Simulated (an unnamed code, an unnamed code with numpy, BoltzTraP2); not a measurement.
# Carriers in SrC2

How do electrons and holes move in SrC2? Find the band edges, their curvature and the transport coefficients against doping.

Method: DFT PBEsol, scalar-relativistic, plane waves, PAW, in the unnamed code.

Report form: the programs' logs are mostly left out.

## Step 1: The starting structure

Symmetry: I4/mmm, No. 139, tetragonal system. Conventional cell: a = 4.114 Å, b = 4.114 Å, c = 6.766 Å, α = 90.00°, β = 90.00°, γ = 90.00°. Nearest to Sr lie 10 C at 2.79 to 2.97 Å. C has 1 C at 1.19 Å and 5 Sr at 2.79 to 2.97 Å nearest. Farther neighbours are not listed.

## Step 2: A first look on a coarse mesh

A coarse mesh with broad smearing shows cheaply whether there is a gap and how far the cell is from rest. The later settings follow from it.

Contents of input.yaml:

```yaml
crystal:
  lattice:
    - [-2.05715, 2.05715, 3.383]
    - [2.05715, -2.05715, 3.383]
    - [2.05715, 2.05715, -3.383]
  atoms:
    - { symbol: Sr, position: [0.0, 0.0, 0.0] }
    - { symbol: C, position: [0.412, 0.412, 0.0] }
    - { symbol: C, position: [0.588, 0.588, 0.0] }
kpoints:
  mp_grid: { grid: [6, 6, 6] }
hamiltonian:
  xc: pbesol
scf:
  occupations: { method: gaussian, width: 0.05 }
output:
  forces: true
  stress: true
  eigenvalues: true
```

On the command line:

```console
dft run input.yaml --threads 2 --pin off --max-ram 5120MiB --backend cpu --events-out ev --progress --plain --runs-dir out
```

Wall time 0.71 s (2 threads of AMD EPYC 7R43, shared host); peak memory 0.35 GiB.

Numbers from this step:

```
free energy                         : -3985.0840 eV
pressure                            : 5.014 GPa
energy per atom                     : -1328.3613 eV
volume per atom                     : 19.09 Å³
VBM k                               : -0.5, -0.5, -0.5
CBM k                               : 0, 0, -0.5
gap on the ground-state mesh        : 1.820 eV
direct gap on the ground-state mesh : 2.554 eV
```

Force by atom:

```
atom  x (eV/Å)  y (eV/Å)  z (eV/Å)  size
 Sr1      0.00      0.00      0.00  0.00
  C2      0.00      0.00     -6.62  6.62
  C3      0.00      0.00      6.62  6.62
```

The cell starts compressed (5.0 GPa), and the mesh shows a gap of 1.82 eV.

## Step 3: The cell as tabulated

The cell keeps its given size, so that the results do not carry the functional's error in volume. The ions relax in it.

input.yaml, the sections that differ from step 2:

```yaml
kpoints:
  mp_grid: { grid: [10, 10, 10] }
scf:
  occupations: { method: gaussian, width: 0.02 }
output:
  forces: true
  stress: true
  eigenvalues: true
  populations: true
relax:
  adjacent_minimum: "off"
  f_tol: 0.001
  max_steps: 60
# crystal, hamiltonian: as in step 2
```

Elapsed: 9 s, on 2 threads; peak memory 0.44 GiB.

Relaxation path:

```csv
step,energy less that of the first step (eV),largest force component (eV/Å)
1,0.0000,6.6194
2,-0.2145,0.6468
3,-0.2172,0.0771
4,-0.2172,0.0284
5,-0.2172,0.0000
6,-0.2172,0.0000
```

The run keeps the 16 symmetry operations that it works with, so distortions that break them were not tested.

The atoms that moved most (Å):

| atom | dx | dy | dz | length |
| --- | --- | --- | --- | --- |
| C3 | 0.000 | 0.000 | 0.035 | 0.035 |
| C2 | 0.000 | 0.000 | -0.035 | 0.035 |

The relaxed structure:

```cif
data_structure
_symmetry_space_group_name_H-M 'P 1'
_symmetry_Int_Tables_number 1
_cell_length_a 4.4619
_cell_length_b 4.4619
_cell_length_c 4.4619
_cell_angle_alpha 125.090
_cell_angle_beta 125.090
_cell_angle_gamma 81.389
_cell_volume 57.27
loop_
_atom_site_label
_atom_site_type_symbol
_atom_site_fract_x
_atom_site_fract_y
_atom_site_fract_z
_atom_site_occupancy
Sr1 Sr 0.00000 0.00000 0.00000 1
C2 C 0.40680 0.40680 0.00000 1
C3 C 0.59320 0.59320 0.00000 1
```

This step gave:

| Property | Result |
| --- | --- |
| free energy | -3985.3012 eV |
| pressure | -1.547 GPa |
| energy per atom | -1328.4337 eV |
| VBM k | 0.4, 0.4, -0.4 |
| gap on the ground-state mesh | 1.548 eV |
| direct gap on the ground-state mesh | 2.364 eV |

The relaxation ends 72 meV an atom lower, with a largest force component of 3.1e-5 eV/Å.

## Step 4: Bands over the whole zone

A mesh of 16×16×16 points at fixed density shows where the extrema lie and feeds the interpolation.

Contents of input.yaml:

```yaml
crystal:
  lattice:
    - [-2.05715, 2.05715, 3.383]
    - [2.05715, -2.05715, 3.383]
    - [2.05715, 2.05715, -3.383]
  atoms:
    - { symbol: Sr, position: [0.0, 0.0, 0.0] }
    - { symbol: C, position: [0.4068024985, 0.4068024985, 0.0] }
    - { symbol: C, position: [0.5931975015, 0.5931975015, 0.0] }
kpoints:
  mp_grid: { grid: [10, 10, 10] }
  band_path:
    path:
      - [[0.0, 0.0, 0.0], [0.0, 0.0, 0.5], [0.25, 0.25, 0.25], [0.0, 0.5, 0.0], [0.0, 0.0, 0.0], [0.5, 0.5, -0.5], [0.3424417, 0.6575583, -0.3424417]]
      - [[-0.3424417, 0.3424417, 0.3424417], [0.0, 0.0, 0.0]]
      - [[0.0, 0.0, 0.5], [-0.1848834, 0.1848834, 0.5]]
      - [[0.5, 0.5, -0.1848834], [0.5, 0.5, -0.5]]
    npoints: 8
hamiltonian:
  xc: pbesol
scf:
  occupations: { method: gaussian, width: 0.01 }
  n_extra_bands: 9
output:
  eigenvalues: true
  boltztrap: { nscf_kmesh: [16, 16, 16] }
checkpoint:
  read: start.run
  write: ck
  compress: false
  write_wavefunctions: false
  write_every: 100000
```

Elapsed: 6.1 s, on 2 threads; peak memory 0.46 GiB.

The electronic bands at the labelled points (eV, zero at the Fermi level of the run; v1 is the highest filled band, c1 the lowest empty one):

```csv
point,v4,v3,v2,v1,c1,c2,c3,c4
Γ,-3.10,-2.95,-1.62,-1.62,2.66,2.66,3.80,4.47
halfway,-3.41,-3.18,-1.87,-1.85,1.54,4.64,5.65,5.70
X,-3.55,-2.67,-1.94,-1.59,0.77,5.31,6.57,7.72
halfway,-3.82,-2.61,-2.12,-1.21,1.31,4.23,6.69,7.66
P,-4.04,-2.42,-2.42,-0.88,2.60,2.60,6.88,7.56
halfway,-4.30,-2.66,-2.42,-0.99,3.16,3.37,6.68,7.30
N,-4.54,-2.91,-2.41,-1.10,4.00,5.06,5.61,6.24
halfway,-4.07,-2.54,-2.05,-1.57,3.02,3.48,4.65,5.73
Γ,-3.10,-2.95,-1.62,-1.62,2.66,2.66,3.80,4.47
halfway,-4.46,-1.86,-1.86,-1.04,3.05,4.15,4.15,4.97
M,-4.42,-2.00,-2.00,-0.81,2.52,5.10,6.12,6.12
halfway,-4.37,-2.34,-2.11,-0.89,3.01,5.65,5.66,6.07
S,-4.21,-2.95,-2.31,-1.11,4.26,4.54,5.49,6.93
jump to S0,-4.21,-2.95,-2.31,-1.11,4.26,4.54,5.49,6.93
halfway,-3.54,-3.27,-2.19,-1.74,2.80,3.47,5.54,6.26
Γ,-3.10,-2.95,-1.62,-1.62,2.66,2.66,3.80,4.47
jump to X,-3.55,-2.67,-1.94,-1.59,0.77,5.31,6.57,7.72
halfway,-3.68,-2.65,-2.21,-1.45,1.17,5.37,6.79,6.94
R,-3.95,-2.57,-2.56,-1.26,2.21,5.55,5.63,6.65
jump to G,-3.95,-2.57,-2.56,-1.26,2.21,5.55,5.63,6.65
halfway,-4.31,-2.47,-2.24,-0.95,3.48,4.75,5.84,5.95
M,-4.42,-2.00,-2.00,-0.81,2.52,5.10,6.12,6.12
```

On this path the gap is indirect, 1.54 eV, with the valence top between Γ and M and the conduction bottom at X. The least direct gap is 2.36 eV.

## Step 5: Search between mesh points

An extremum need not lie on a mesh point. Small steps around each candidate give slope and curvature, and a Newton step moves towards the true extremum.

input.yaml, the sections that differ from step 4:

```yaml
kpoints:
  mp_grid: { grid: [10, 10, 10] }
output:
  eigenvalues: true
  eigenstates:
    kpoints:
      - [0.375, 0.375, -0.375]
      - [0.356712963, 0.393287037, -0.356712963]
      - [0.393287037, 0.356712963, -0.356712963]
      - [0.405073182, 0.405073182, -0.405073182]
      - [0.375, 0.375, -0.349138224]
      - [0.349138224, 0.400861776, -0.375]
      - [0.383334063, 0.409195839, -0.383334063]
      - [0.340804161, 0.366665937, -0.340804161]
      - [0.409195839, 0.383334063, -0.383334063]
      - [0.366665937, 0.340804161, -0.340804161]
      - [0.393287037, 0.356712963, -0.393287037]
      - [0.356712963, 0.393287037, -0.393287037]
      - [0.344926818, 0.344926818, -0.344926818]
      - [0.375, 0.375, -0.400861776]
      - [0.400861776, 0.349138224, -0.375]
      - [0.366665937, 0.340804161, -0.366665937]
      - [0.409195839, 0.383334063, -0.409195839]
      - [0.340804161, 0.366665937, -0.366665937]
      - [0.383334063, 0.409195839, -0.409195839]
# crystal, hamiltonian, scf, checkpoint: as in step 4
```

Wall time 2.2 s (2 threads); peak memory 0.41 GiB; 4.2 s of CPU time.

## Step 6: Search between mesh points

input.yaml, the sections that differ from step 5:

```yaml
output:
  eigenvalues: true
  eigenstates:
    kpoints:
      - [0.381449874, 0.381449874, -0.381449874]
      - [0.375354195, 0.387545553, -0.375354195]
      - [0.387545553, 0.375354195, -0.375354195]
      - [0.391474268, 0.391474268, -0.391474268]
      - [0.381449874, 0.381449874, -0.372829282]
      - [0.372829282, 0.390070466, -0.381449874]
      - [0.384227895, 0.392848487, -0.384227895]
      - [0.370051261, 0.378671853, -0.370051261]
      - [0.392848487, 0.384227895, -0.384227895]
      - [0.378671853, 0.370051261, -0.370051261]
      - [0.387545553, 0.375354195, -0.387545553]
      - [0.375354195, 0.387545553, -0.387545553]
      - [0.37142548, 0.37142548, -0.37142548]
      - [0.381449874, 0.381449874, -0.390070466]
      - [0.390070466, 0.372829282, -0.381449874]
      - [0.378671853, 0.370051261, -0.378671853]
      - [0.392848487, 0.384227895, -0.392848487]
      - [0.370051261, 0.378671853, -0.378671853]
      - [0.384227895, 0.392848487, -0.392848487]
# crystal, kpoints, hamiltonian, scf, checkpoint: as in step 5
```

Wall time 2.4 s (2 threads); peak memory 0.41 GiB; 4.4 s of CPU time.

## Step 7: Effective masses

Central differences along 13 directions give the curvature at each extremum. Two step lengths are used, which the caption names.

input.yaml, the sections that differ from step 6:

```yaml
output:
  eigenvalues: true
  eigenstates:
    kpoints:
      - [0.0, 0.0, -0.5]
      - [-0.002619245, 0.002619245, -0.497380755]
      - [0.002619245, -0.002619245, -0.497380755]
      - [0.004307369, 0.004307369, -0.504307369]
      - [0.0, 0.0, -0.496295829]
      - [-0.003704171, 0.003704171, -0.5]
      - [0.001193684, 0.004897856, -0.501193684]
      - [-0.004897856, -0.001193684, -0.495102144]
      [... 151 more points cut here ...]
# crystal, kpoints, hamiltonian, scf, checkpoint: as in step 6
```

Elapsed: 4 s, on 2 threads; peak memory 0.39 GiB; 7.6 s of CPU time.

Numbers from this step:

```yaml
gap: 1.545 eV
least_direct_gap_at_the_extrema: 2.364 eV
```

Principal masses from central differences at 0.008 and 0.03 1/Å; none where several bands meet, where no mass tensor could be fitted or where the gap at the point is too small for a parabola. Band extrema:

```csv
band,point,k1,k2,k3,valleys in the zone,degeneracy,E - E_VBM (eV),direct gap there (eV),m1 (m_e),m2 (m_e),m3 (m_e),DOS mass of one valley (m_e),conductivity mass (m_e),non-parabolicity (1/eV)
conduction,X,0,0,-0.5,2,1,1.545,2.364,0.349,0.366,1.36,0.558,0.474,-
valence,Γ-M 0.76,0.3812,0.3812,-0.3812,2,1,0,3.415,1.32,3.81,3.81,2.67,2.33,-
valence,P,0.25,0.25,0.25,2,1,-0.1132,3.489,0.554,3.67,3.67,1.96,1.28,-
```

Cartesian directions of the cell. Directional masses, by row:

```csv
band,point,branch from the edge,offset from the edge (eV),m along 100 (m_e),m along 010 (m_e),m along 001 (m_e),m along 110 (m_e),m along 101 (m_e),m along 011 (m_e),m along 111 (m_e)
conduction,X,1,0,0.577,0.577,0.35,1.36,0.435,0.435,0.693
valence,Γ-M 0.76,1,0,3.83,3.83,1.31,3.71,1.96,1.96,2.35
valence,P,1,0,3.81,3.81,0.571,4.12,0.951,0.951,1.25
```

The band alignment (eV, zero at the valence-band maximum):

```
                  energy (eV)
    conduction X         1.54
valence Γ-M 0.76         0.00
       valence P        -0.11
```

The refined gap is 1.545 eV, 3 meV under the value on the ground-state mesh, which misses an extremum.

## Step 8: Transport from the interpolated bands

The bands are interpolated by star functions and summed on a fine mesh. With rigid bands and one relaxation time τ, the Seebeck coefficient is free of τ and the conductivities scale with it.

This step: DFT PBEsol, scalar-relativistic, plane waves, PAW (unnamed code with numpy post-processing).

Numbers from this step:

```
hole density-of-states mass at 300 K     : 5.11 m_e, all valleys
electron density-of-states mass at 300 K : 0.903 m_e, all valleys; rough where light
gap used                                 : 1.545 eV
```

Rigid bands, constant relaxation time; rows that the mesh does not resolve are left out; y agrees with x. Transport, by row, the first 40 of 48 rows:

```csv
T (K),"doping (cm^-3, + holes)",mu - E_VBM (eV),S x (uV/K),S z (uV/K),sigma/tau x (1/(Ω m s)),sigma/tau z (1/(Ω m s)),kappa_e/tau x (W/(m K s)),kappa_e/tau z (W/(m K s)),S² sigma/tau x (W/(m K² s)),S² sigma/tau z (W/(m K² s)),"R_H, B along z (cm³/C)",Lorenz number (1e-8 V²/K²),conductivity mass (m_e),minority/majority carriers,mean S with tau ~ 1/DOS (uV/K)
300,-1.00e21,1.937,-27.6,-27.2,4.51e19,7.18e19,3.26e14,5.20e14,3.44e10,5.30e10,-0.00423,2.41,0.522,8.40e-34,-16.6
300,-3.00e20,1.722,-59.2,-59.2,1.41e19,2.26e19,9.72e13,1.57e14,4.96e10,7.93e10,-0.014,2.3,0.498,1.10e-29,-39.3
300,-1.00e20,1.625,-112.7,-109.5,4.78e18,7.82e18,3.05e13,5.01e13,6.06e10,9.38e10,-0.0419,2.13,0.487,1.40e-27,-79
300,-3.00e19,1.566,-194.9,-189.7,1.44e18,2.43e18,8.53e12,1.42e13,5.47e10,8.74e10,-0.141,1.97,0.478,4.70e-26,-151.8
300,-1.00e19,1.53,-282.6,-276.8,4.80e17,8.20e17,2.74e12,4.61e12,3.83e10,6.29e10,-0.425,1.89,0.475,5.90e-25,-236.3
300,-3.00e18,1.495,-383.9,-377.9,1.44e17,2.47e17,8.10e11,1.36e12,2.12e10,3.53e10,-1.41,1.86,0.474,7.30e-24,-336.3
300,-1.00e18,1.466,-477.9,-471.8,4.79e16,8.26e16,2.69e11,4.53e11,1.09e10,1.84e10,-4.24,1.85,0.474,6.80e-23,-429.9
300,-1.00e17,1.406,-676,-669.8,4.79e15,8.26e15,2.68e10,4.52e10,2.19e9,3.71e9,-42.4,1.85,0.474,6.90e-21,-627.8
300,1.00e17,0.2061,904.9,909.6,6.72e14,1.71e15,3.55e9,1.18e10,5.51e8,1.41e9,64.1,2.06,2.77,6.90e-21,856.2
300,1.00e18,0.1466,706.5,711.2,6.72e15,1.71e16,3.55e10,1.18e11,3.36e9,8.64e9,6.41,2.06,2.77,6.90e-23,657.8
300,3.00e18,0.1181,611.9,616.6,2.02e16,5.13e16,1.07e11,3.53e11,7.55e9,1.95e10,2.14,2.06,2.77,7.70e-24,563.2
300,1.00e19,0.0868,508.3,513.1,6.72e16,1.71e17,3.56e11,1.18e12,1.74e10,4.50e10,0.641,2.06,2.77,6.90e-25,459.8
300,3.00e19,0.0578,414,419.3,2.02e17,5.12e17,1.07e12,3.55e12,3.46e10,9.00e10,0.214,2.07,2.77,7.50e-26,366.1
300,1.00e20,0.0245,311.7,318.5,6.73e17,1.70e18,3.60e12,1.20e13,6.54e10,1.73e11,0.064,2.1,2.77,6.20e-27,265.6
300,3.00e20,-0.0098,220.8,232.3,2.02e18,5.07e18,1.11e13,3.73e13,9.86e10,2.73e11,0.0213,2.17,2.78,5.50e-28,179.2
300,1.00e21,-0.0608,130,156.2,6.65e18,1.72e19,3.92e13,1.37e14,1.12e11,4.18e11,0.00636,2.36,2.78,2.30e-29,96.2
600,-1.00e21,1.932,-54.6,-54.1,4.49e19,7.16e19,6.25e14,9.97e14,1.34e11,2.10e11,-0.00423,2.32,0.524,5.30e-17,-33.8
600,-3.00e20,1.711,-110,-109.4,1.40e19,2.25e19,1.78e14,2.86e14,1.69e11,2.69e11,-0.014,2.12,0.502,1.30e-14,-77.7
600,-1.00e20,1.6,-184.1,-181.8,4.73e18,7.68e18,5.59e13,9.13e13,1.60e11,2.54e11,-0.042,1.97,0.493,3.20e-13,-142.5
600,-3.00e19,1.518,-279.3,-275.8,1.42e18,2.34e18,1.62e13,2.67e13,1.11e11,1.78e11,-0.14,1.9,0.489,5.30e-12,-232.6
600,-1.00e19,1.455,-371.3,-367.5,4.76e17,7.84e17,5.34e12,8.81e12,6.56e10,1.06e11,-0.421,1.87,0.487,5.30e-11,-323
600,-3.00e18,1.39,-474.2,-470.2,1.43e17,2.36e17,1.59e12,2.63e12,3.21e10,5.21e10,-1.41,1.86,0.487,6.20e-10,-425.2
600,-1.00e18,1.333,-568.6,-564.5,4.76e16,7.86e16,5.31e11,8.77e11,1.54e10,2.50e10,-4.22,1.86,0.487,5.60e-9,-519.5
600,-1.00e17,1.214,-766.9,-762.8,4.76e15,7.86e15,5.30e10,8.76e10,2.80e9,4.57e9,-42.2,1.86,0.487,5.70e-7,-717.7
600,1.00e17,0.4699,987.1,1034,6.06e14,1.92e15,5.41e9,2.53e10,5.90e8,2.05e9,64,1.92,2.7,5.70e-7,953.3
600,1.00e18,0.3508,788.7,835.8,6.06e15,1.92e16,5.39e10,2.53e11,3.77e9,1.34e10,6.4,1.92,2.7,5.70e-9,755
600,3.00e18,0.294,694,741.1,1.82e16,5.75e16,1.62e11,7.58e11,8.76e9,3.16e10,2.13,1.92,2.7,6.30e-10,660.4
600,1.00e19,0.2316,590.3,637.5,6.06e16,1.92e17,5.39e11,2.53e12,2.11e10,7.79e10,0.64,1.92,2.7,5.60e-11,556.8
600,3.00e19,0.1744,495.8,543.1,1.82e17,5.76e17,1.62e12,7.58e12,4.46e10,1.70e11,0.213,1.92,2.7,6.20e-12,462.4
600,1.00e20,0.1108,392.6,440.3,6.04e17,1.92e18,5.39e12,2.53e13,9.30e10,3.73e11,0.0639,1.92,2.7,5.50e-13,359.9
600,3.00e20,0.0503,299.3,348.2,1.80e18,5.82e18,1.62e13,7.56e13,1.61e11,7.06e11,0.0213,1.91,2.69,5.60e-14,268.8
600,1.00e21,-0.0245,200.5,252.1,5.79e18,2.01e19,5.32e13,2.49e14,2.33e11,1.28e12,0.00635,1.87,2.67,4.00e-15,176.7
900,-1.00e21,1.923,-79.7,-79.2,4.47e19,7.12e19,8.92e14,1.42e15,2.84e11,4.46e11,-0.00423,2.22,0.527,3.00e-11,-51.5
900,-3.00e20,1.69,-149.7,-148.8,1.39e19,2.22e19,2.52e14,4.04e14,3.11e11,4.93e11,-0.014,2.02,0.507,2.00e-9,-111.2
900,-1.00e20,1.56,-231.9,-230.2,4.67e18,7.55e18,8.06e13,1.30e14,2.51e11,4.00e11,-0.0421,1.92,0.5,3.20e-8,-187.2
900,-3.00e19,1.45,-330.8,-328.5,1.41e18,2.28e18,2.37e13,3.85e13,1.54e11,2.46e11,-0.14,1.87,0.497,4.40e-7,-283.1
900,-1.00e19,1.36,-424,-421.5,4.70e17,7.64e17,7.85e12,1.28e13,8.45e10,1.36e11,-0.421,1.86,0.496,4.20e-6,-375.4
900,-3.00e18,1.265,-527.3,-524.7,1.41e17,2.29e17,2.35e12,3.84e12,3.92e10,6.31e10,-1.4,1.86,0.496,4.80e-5,-478.3
900,-1.00e18,1.179,-621.7,-618.9,4.70e16,7.65e16,7.92e11,1.31e12,1.82e10,2.93e10,-4.21,1.89,0.496,4.30e-4,-572.7
900,-1.00e17,1.003,-807.3,-790.6,4.92e15,8.05e15,1.69e11,4.99e11,3.21e9,5.03e9,-40,5.2,-,0.04,-766.6
```

Mean of the diagonal. Seebeck coefficient against p-type doping:

```csv
p-type doping (cm^-3),300 K (μV/K),600 K (μV/K),900 K (μV/K)
1.0e17,906,1003,574
1.0e18,708,804,841
3.0e18,613,710,752
1.0e19,510,606,649
3.0e19,416,512,554
1.0e20,314,408,451
3.0e20,225,316,357
1.0e21,139,218,254
```

The density of states has structure finer than the step of the table below, so its rows give means over 0.2 eV, whole bins alone (the curve runs from -1.5 to 3.04 eV). Peaks (eV: height): -1.00: 1.83, -0.20: 3.62.

Density of states against energy, zero at the valence-band maximum; means over each step:

| energy (eV) | density of states (states/eV/cell) |
| --- | --- |
| -1.4 | 3.38 |
| -1.2 | 2.10 |
| -1.0 | 1.48 |
| -0.8 | 1.37 |
| -0.6 | 1.72 |
| -0.4 | 2.53 |
| -0.2 | 2.95 |
| 0.0 | 0.475 |
| 0.2 | 0 |
| 0.4 | 0 |
| 0.6 | 0 |
| 0.8 | 0 |
| 1.0 | 0 |
| 1.2 | 0 |
| 1.4 | 0 |
| 1.6 | 0.0677 |
| 1.8 | 0.176 |
| 2.0 | 0.248 |
| 2.2 | 0.313 |
| 2.4 | 0.379 |
| 2.6 | 0.445 |
| 2.8 | 0.512 |

Settings: bands on 16×16×16 points, 2110 star functions (5 a point), sums on 96×96×112; no shift of the gap.

The thermal density-of-states mass of electrons, 0.90 mₑ, agrees with 0.89 mₑ from the curvature and the valley count.

(Part 1 of 2 ends here.)

[Launcher and loader lines and one remark on files are left out of these logs.]

[Logs are printed without paths, hosts, clocks, repeated set-up lines and the standing remarks that a program may print on its own settings, such as how far it seeks lower states.]

[Hosts, paths, dates, database ids (printed as entryN), source tags and the programs' standing remarks are cut or masked in the printed files.]
